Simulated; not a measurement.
# ZnBr2 (model structure): convergence and level of theory in optics

Aim: to see which settings the spectrum of ZnBr2 (model structure) depends on, and what each costs. The cell was made here by substitution or stacking, whether or not such a phase is known.

Program: an electronic-structure code. Level of theory: DFT, PBE, plane-wave PAW, default files, scalar-relativistic, independent-particle optical response without local fields. Results are calculated unless marked as measured.

**1. The structure**

The cell holds 3 atoms: 2 Br and 1 Zn. Cell: a = 4.068 Å, b = 4.068 Å, c = 29.665 Å, α = 90.0°, β = 90.0°, γ = 90.0°. All Cl replaced by Br in a single layer of ZnCl2. Vacuum lies along c. The height across the vacuum is the one that the program set for its solve, not the one typed.

**2. Relaxation**

The structure was built or cut out here, so it is relaxed before any spectrum is computed.

This step: DFT, PBE, plane-wave PAW, default files, scalar-relativistic, relaxation.

Input file input.yaml:

```yaml
crystal:
  lattice:
    - [4.06773006, 0.0, 0.0]
    - [0.0, 4.06773006, 0.0]
    - [0.0, 0.0, 18.6675]
  atoms:
    - { symbol: Br, position: [0.5, 0.0, 0.57854864] }
    - { symbol: Br, position: [0.0, 0.5, 0.42145136] }
    - { symbol: Zn, position: [0.0, 0.0, 0.5] }
  periodic: [true, true, false]
kpoints:
  mp_grid: { grid: [6, 6, 1] }
scf:
  occupations: { method: fermi_dirac, width: 0.05 }
hamiltonian:
  xc: pbe
  pseudopotentials: { kind: paw }
output:
  forces: true
  stress: true
relax:
  f_tol: 0.02
  max_steps: 50
  cell: {}
```

Launch:

```
$ dft run input.yaml --threads 4 --pin off --max-ram 8192MiB --backend cpu --events-out ev --progress --plain --runs-dir out
```

Numbers of over 12 decimals in the logs are rounded to 6 here.

The log of the run:

```text
[...]
--- Relaxed structure (5 steps of the walk, 5 accepted, 1 SCFs on fresh bases) ---
  F+E_penalty+E_count = -8888.09422023 eV   max|allowed force component| = 2.937e-4 eV/Å   (the final SCF, on the basis selected at the relaxed cell)
  cell:  # Å, volume = 454.0044 Å³
    - [3.912066, 0.0, 0]
    - [0.0, 3.912066, 0.0]
    - [0, 0.0, 29.665227]
  atoms:
    - { symbol: Br, position: [0.5, 0.0, 0.364574] }
    - { symbol: Br, position: [0, 0.5, 0.264698] }
    - { symbol: Zn, position: [0, 0.0, 0.314636] }
[key lines of the parts left out:]
SCF converged after 7 iterations
Free energy (F): -8888.094220 eV
Fermi energy:    -5.236292 eV
P = ½ c Tr σ = -0.0005 N/m
```

It took 4.9 s on 4 threads of AMD EPYC 9R45, shared host; peak memory 0.69 GiB; 17 s of CPU time.

With the open boundary the program solves in a cell lengthened to 29.7 Å along the normal; volumes below are of that cell.

The steps of the relaxation:

```tsv
step	energy less that of the first step (eV)	largest force component (eV/Å)	volume (Å³)
1	0.0000	0.2797	490.85
2	-0.0312	0.0126	480.83
3	-0.0440	0.0810	468.06
4	-0.0509	0.0274	453.66
5	-0.0511	0.0003	454.00
6*	-0.0495	0.0003	454.00
```

Relaxation steps marked * repeat the geometry before them on a plane-wave basis chosen anew for their cell, so energy and pressure can jump there.

The run keeps the 8 symmetry operations that it works with, so distortions that break them were not tested.

```tsv
cell as run	before	after	change
a (Å)	4.068	3.912	-3.8 %
b (Å)	4.068	3.912	-3.8 %
```

The atoms that moved most (Å, along periodic axes as changes of fractional coordinates times the final cell, across vacuum about the mean position):

```tsv
atom	dx	dy	dz	length
Br1	0.000	0.000	0.015	0.015
Br2	0.000	0.000	-0.015	0.015
```

Final coordinates:

```
Br Zn
1.0
     3.91207    0.00000    0.00000
     0.00000    3.91207    0.00000
     0.00000    0.00000   29.66523
Br Zn
2 1
Direct
  0.50000 0.00000 0.36457
  0.00000 0.50000 0.26470
  0.00000 0.00000 0.31464
```

The relaxation ends with a largest force component of 2.9e-4 eV/Å.

**3. Spectrum**

The spectrum is a sum over vertical transitions between filled and empty bands at the fixed density, so many empty bands are needed.

This step: DFT, PBE, plane-wave PAW, default files, scalar-relativistic, independent-particle optical response without local fields.

Input file input.yaml:

```yaml
crystal:
  lattice:
    - [3.9120663248, 0.0, 0.0]
    - [0.0, 3.9120663248, 0.0]
    - [0.0, 0.0, 17.96]
  atoms:
    - { symbol: Br, position: [0.5, 0.0, 0.5824850988] }
    - { symbol: Br, position: [0.0, 0.5, 0.4175149012] }
    - { symbol: Zn, position: [0.0, 0.0, 0.5] }
kpoints:
  mp_grid: { grid: [6, 6, 1] }
scf:
  occupations: { method: fixed }
hamiltonian:
  xc: pbe
  pseudopotentials: { kind: paw }
output:
  optics:
    e_range: [0, 15]
    de: 0.05
    sigma: 0.15
    nscf_kmesh: { grid: [14, 14, 1] }
    bands: { spectra_wanted_up_to: 15 }
```

The log of the run:

```text
[...]
Crystal: 3 atoms, lattice volume = 274.865 Å³
Basis set: ecut = 420 eV, 5437 PW (Γ)
Bands: 17, of which v1, the nominal top of the filled ones, is band 13 counted from 1 (12 counted from 0)
[...]
k-points: 10 of 36
[...]
SCF 1 converged in 9 iterations: F = -8888.094474 eV  dr2 = 1.32e-12
[...]
SCF converged after 9 iterations
Free energy (F): -8888.094474 eV
[...]
Fermi energy:    -4.081430 eV
[...]
(head of the table of spectra)
# eps_inf(xx yy zz) = 1.982237 1.982237 1.935081
# eps_inf_bands = all
# eps_inf_summed_bands(xx yy zz) = 1.963258 1.963258 1.916332
# eps_inf_completed(xx yy zz) = 1.982237 1.982237 1.935081
# k_sum = mesh_cells
# eps2_relative_error = 0.0005
# eps_inf_relative_error = 0.0040
# f_sum_n_eff(xx yy zz) = 15.680298 15.680298 15.746863 of n_electrons = 26.000000
# f_sum_n_eff_momentum_only(xx yy zz) = 15.059803 15.059803 15.067863
# n_bands = 61
# n_bands_set_by = photon_energy
# valid_up_to_ev = 20.650467
# evaluated_top_ev = 36.950000
# all_electron_strengths = true
# band_completion = completed
# lanczos_steps = 8
# wanted_up_to_ev = 15.000000
# change_inside_cells = 0.0003 (estimated)
```

Run time: 11 s. Hardware: 4 threads; peak memory 1.1 GiB; 43 s of CPU time.

Read-outs, printed or worked out from the files:

| Quantity | Value |
| --- | --- |
| static polarisability along x | 1.404 Å |
| onset (0.5 % absorbance, or the direct gap if higher) | 3.436 eV |
| strongest absorbance peak | 9.581 eV |
| peak absorbance | 17.27 % |
| least direct gap on the mesh | 3.436 eV |
| bands summed | 61 |
| spectra valid up to | 20.65 eV |
| program's estimate of the k-sum error in Im epsilon | 0.05 % |
| electrons in the f-sum | 15.68 |

The absorbance of the free sheet, E ∥ x or y has structure finer than the step of the table below, so its rows give means over 0.5 eV, whole bins alone (the curve runs from 0 to 15 eV). Peaks (eV: height): 5.15: 10.4, 7.45: 11.3, 8.50: 12.6, 9.60: 17.2, 12.25: 8.19.

The absorbance of the free sheet, E ∥ x or y by photon energy; means over each step:

```tsv
photon energy (eV)	absorbance of the free sheet, E ∥ x or y (%)
2.5	0
3.0	0.00467
3.5	0.831
4.0	1.52
4.5	1.46
5.0	6.97
5.5	5.68
6.0	3.97
6.5	6.46
7.0	7.97
7.5	10.5
8.0	8.42
8.5	11.3
9.0	9.57
9.5	15.0
10.0	12.3
10.5	9.75
11.0	6.32
11.5	6.02
12.0	7.66
12.5	6.29
13.0	4.84
13.5	4.70
14.0	3.71
14.5	3.90
```

**4. Sum at the mesh points, 14×14×1**

How good is the plain sum over mesh points?

Edit input.yaml of step 3 so:

```diff
@@ -22,2 +22,3 @@
     nscf_kmesh: { grid: [14, 14, 1] }
+    kdotp_interpolation: "off"
     bands: { spectra_wanted_up_to: 15 }
```

The log of the run:

```text
[...]
Crystal: 3 atoms, lattice volume = 274.865 Å³
Basis set: ecut = 420 eV, 5437 PW (Γ)
Bands: 17, of which v1, the nominal top of the filled ones, is band 13 counted from 1 (12 counted from 0)
[...]
k-points: 10 of 36
[...]
SCF 1 converged in 9 iterations: F = -8888.094474 eV  dr2 = 1.32e-12
[...]
SCF converged after 9 iterations
Free energy (F): -8888.094474 eV
[...]
Fermi energy:    -4.081430 eV
[...]
(head of the table of spectra)
# eps_inf(xx yy zz) = 1.982248 1.982248 1.935087
# eps_inf_bands = all
# eps_inf_summed_bands(xx yy zz) = 1.963269 1.963269 1.916338
# eps_inf_completed(xx yy zz) = 1.982248 1.982248 1.935087
# k_sum = mesh_points (output.optics.kdotp_interpolation: off)
# eps_inf_relative_error = 0.0014
# f_sum_n_eff(xx yy zz) = 15.680954 15.680954 15.747213 of n_electrons = 26.000000
# f_sum_n_eff_momentum_only(xx yy zz) = 15.060807 15.060807 15.068208
# n_bands = 61
# n_bands_set_by = photon_energy
# valid_up_to_ev = 20.678042
# evaluated_top_ev = 36.850000
# all_electron_strengths = true
# band_completion = completed
# lanczos_steps = 8
# wanted_up_to_ev = 15.000000
```

Wall time 7 s (4 threads); peak memory 0.84 GiB.

Numbers from this step:

| Item | Value |
| --- | --- |
| spectra valid up to | 20.68 eV |

The sum runs over mesh points 0.11 Å⁻¹ apart with no interpolation, so peaks are partly noise of the mesh and static values carry its error.

The absorbance of the free sheet has structure finer than the step of the table below, so its rows give means over 0.5 eV, whole bins alone (the curve runs from 0 to 15 eV). Peaks (eV: height): base run 5.15: 10.4, 7.45: 11.3, 8.50: 12.6, 9.60: 17.2, 12.25: 8.19; sum at the mesh points, 14×14×1 5.35: 9.60, 7.50: 11.9, 8.55: 12.8, 9.60: 17.4, 12.20: 7.98.

The runs together. Absorbance of the free sheet against photon energy; means over each step:

```tsv
photon energy (eV)	base run (%)	sum at the mesh points, 14×14×1 (%)
2.5	0	0
3.0	0.00467	0.00641
3.5	0.831	0.838
4.0	1.52	1.50
4.5	1.46	1.43
5.0	6.97	6.65
5.5	5.68	5.76
6.0	3.97	4.47
6.5	6.46	6.23
7.0	7.97	7.86
7.5	10.5	10.6
8.0	8.42	8.40
8.5	11.3	11.3
9.0	9.57	9.40
9.5	15.0	15.2
10.0	12.3	11.9
10.5	9.75	10.1
11.0	6.32	6.00
11.5	6.02	6.18
12.0	7.66	7.69
12.5	6.29	6.26
13.0	4.84	4.79
13.5	4.70	4.72
14.0	3.71	3.68
14.5	3.90	3.92
```

The static polarisability stays at 1.40 Å and the least direct gap stays at 3.44 eV, in 63 % of the base run's time.

**5. Norm-conserving files**

Against step 3, at the same geometry, the potentials and the cutoff change.

Another family of potentials for the same physics.

This step: DFT, PBE, plane waves, norm-conserving files, scalar-relativistic, independent-particle optical response without local fields.

Edit input.yaml of step 4 so:

```diff
@@ -15,3 +15,3 @@
   xc: pbe
-  pseudopotentials: { kind: paw }
+  pseudopotentials: { kind: nc }
 output:
@@ -22,3 +22,2 @@
     nscf_kmesh: { grid: [14, 14, 1] }
-    kdotp_interpolation: "off"
     bands: { spectra_wanted_up_to: 15 }
```

The cutoff isn't typed and follows the default for these files.

The log of the run:

```text
[...]
Crystal: 3 atoms, lattice volume = 274.865 Å³
Basis set: ecut = 1142.878222 eV, 24039 PW (Γ)
Bands: 21, of which v1, the nominal top of the filled ones, is band 17 counted from 1 (16 counted from 0)
[...]
k-points: 10 of 36
[...]
SCF 1 converged in 7 iterations: F = -6756.052572 eV  dr2 = 1.83e-8
[...]
SCF converged after 7 iterations
Free energy (F): -6756.052572 eV
[...]
Fermi energy:    -3.856195 eV
[...]
(head of the table of spectra)
# eps_inf(xx yy zz) = 1.989181 1.989181 1.942308
# eps_inf_bands = all
# eps_inf_summed_bands(xx yy zz) = 1.967834 1.967834 1.921188
# eps_inf_completed(xx yy zz) = 1.989181 1.989181 1.942308
# k_sum = mesh_cells
# eps2_relative_error = 0.0005
# eps_inf_relative_error = 0.0041
# f_sum_n_eff(xx yy zz) = 16.197548 16.197548 16.265361 of n_electrons = 34.000000
# f_sum_n_eff_momentum_only(xx yy zz) = 17.471595 17.471595 17.541786
# n_bands = 65
# n_bands_set_by = photon_energy
# valid_up_to_ev = 20.674676
# evaluated_top_ev = 147.950000
# band_completion = completed
# lanczos_steps = 13
# wanted_up_to_ev = 15.000000
# change_inside_cells = 0.0003 (estimated)
```

It took 52 s on 4 threads; peak memory 3 GiB; 3.3 min of CPU time.

This step gave:

| Quantity | Value |
| --- | --- |
| static polarisability along x | 1.414 Å |
| onset (0.5 % absorbance, or the direct gap if higher) | 3.435 eV |
| strongest absorbance peak | 9.585 eV |
| peak absorbance | 17.39 % |
| least direct gap on the mesh | 3.435 eV |
| bands summed | 65 |
| spectra valid up to | 20.67 eV |
| electrons in the f-sum | 16.20 |

The absorbance of the free sheet has structure finer than the step of the table below, so its rows give means over 0.5 eV, whole bins alone (the curve runs from 0 to 15 eV). Peaks (eV: height): base run 5.15: 10.4, 7.45: 11.3, 8.50: 12.6, 9.60: 17.2, 12.25: 8.19; norm-conserving files 5.15: 10.4, 7.45: 11.3, 8.55: 12.6, 9.60: 17.4, 12.25: 8.27.

The runs together. Absorbance of the free sheet against photon energy; means over each step:

```tsv
photon energy (eV)	base run (%)	norm-conserving files (%)
2.5	0	0
3.0	0.00467	0.00475
3.5	0.831	0.823
4.0	1.52	1.49
4.5	1.46	1.43
5.0	6.97	6.90
5.5	5.68	5.75
6.0	3.97	3.99
6.5	6.46	6.50
7.0	7.97	8.02
7.5	10.5	10.4
8.0	8.42	8.48
8.5	11.3	11.3
9.0	9.57	9.62
9.5	15.0	15.1
10.0	12.3	12.4
10.5	9.75	9.88
11.0	6.32	6.40
11.5	6.02	6.06
12.0	7.66	7.72
12.5	6.29	6.42
13.0	4.84	4.92
13.5	4.70	4.73
14.0	3.71	3.81
14.5	3.90	3.97
```

The static polarisability goes from 1.40 to 1.41 Å, the least direct gap hardly moves (3.436 to 3.435 eV), the onset hardly moves (3.436 to 3.435 eV) and the strongest peak stays at 9.58 eV, at 4.6 times the base run's time.

**6. Runs side by side**

Times are for 4 threads of AMD EPYC 9R45, shared host. Results by setting:

```tsv
no.	run	static polarisability along x (Å)	least direct gap on the mesh (eV)	time	memory (GiB)
1	spectrum	1.404	3.436	11 s	1.1
2	sum at the mesh points, 14×14×1 (k not converged)	1.404	3.436	7 s	0.84
3	norm-conserving files	1.414	3.435	52 s	3.0
```

**7. Results**

```json
{
 "static polarisability along x": "1.40 Å",
 "onset (0.5 % absorbance, or the direct gap if higher)": "3.44 eV",
 "strongest absorbance peak": "9.58 eV",
 "peak absorbance": "17.3 %"
}
```

In words: The static polarisability changes by under 1 % in “norm-conserving files” and “sum at the mesh points, 14×14×1”. In the base run the highest peak of the absorbance is 17.3 % of normally incident light, at 9.58 eV (E ∥ x, up to 15 eV). Excitons and phonon-assisted transitions are missing, and so are local fields; PBE gaps are as a rule too small, which pulls the onset down and the polarisability up. In the base run ε includes the program's bounded estimate of what the bands above those summed add. In the base run the cell is 18.0 Å high, and the in-plane polarisability is (ε − 1) times that height over 4π; a run in another cell uses its own height.

[Logs are printed without paths, hosts, clocks, repeated set-up lines and the standing remarks that a program may print on its own settings, such as how far it seeks lower states.]

[Hosts, paths, dates, database ids (printed as entryN), source tags and the programs' standing remarks are cut or masked in the printed files.]
